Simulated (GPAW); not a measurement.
Entries from a set of simulations; values are calculated unless marked as measured.

```
Optical response of BaTiO3
1.0
     4.00600    0.00000    0.00000
     0.00000    4.00600    0.00000
     0.00000    0.00000    4.00600
Ba Ti O
1 1 3
Direct
  0.50000 0.50000 0.50000
  0.00000 0.00000 0.00000
  0.00000 0.00000 0.50000
  0.00000 0.50000 0.00000
  0.50000 0.00000 0.00000
# method: DFT, LDA, plane-wave PAW (GPAW data sets), scalar-relativistic, RPA, optical limit (and 1 further level or step)
# program: GPAW 26.7.0
# settings of one run: response mesh 8×8×8, line width 0.15 eV, local field cutoff 50 eV, cutoff 500 eV, RPA kernel
# cost: 2 runs, 2.8 min in all on 1 thread of Arm Neoverse V1, shared host (the runs of this entry)
# notes: In this version of GPAW the matrix elements of the optical limit are incomplete, which can lower ε − 1 by up to a tenth where first-row anions or d states rule, and shift it by more in d metals. Excitons and phonon-assisted transitions are missing; LDA gaps are as a rule too small, which pulls the onset down and ε∞ up. Distinct maxima of Im ε, read by a parabola through the highest points, lie at 3.29 eV (5.2), 3.96 eV (7.3), 7.26 eV (5.0) and 9.00 eV (4.9). Spin-orbit coupling is left out although heavy atoms are present.
# electronic dielectric constant ε∞, mean over x, y and z (by symmetry where fewer were run) (RPA): 6.32
# main peak of Im epsilon, first axis: 3.96 eV
```

[Machine, clock and banner lines and Python warnings are left out of the logs.]

[Logs are printed without paths, hosts, clocks, repeated set-up lines and the standing remarks that a program may print on its own settings, such as how far it seeks lower states.]

[Hosts, paths, dates, database ids (printed as entryN), source tags and the programs' standing remarks are cut or masked in the printed files.]
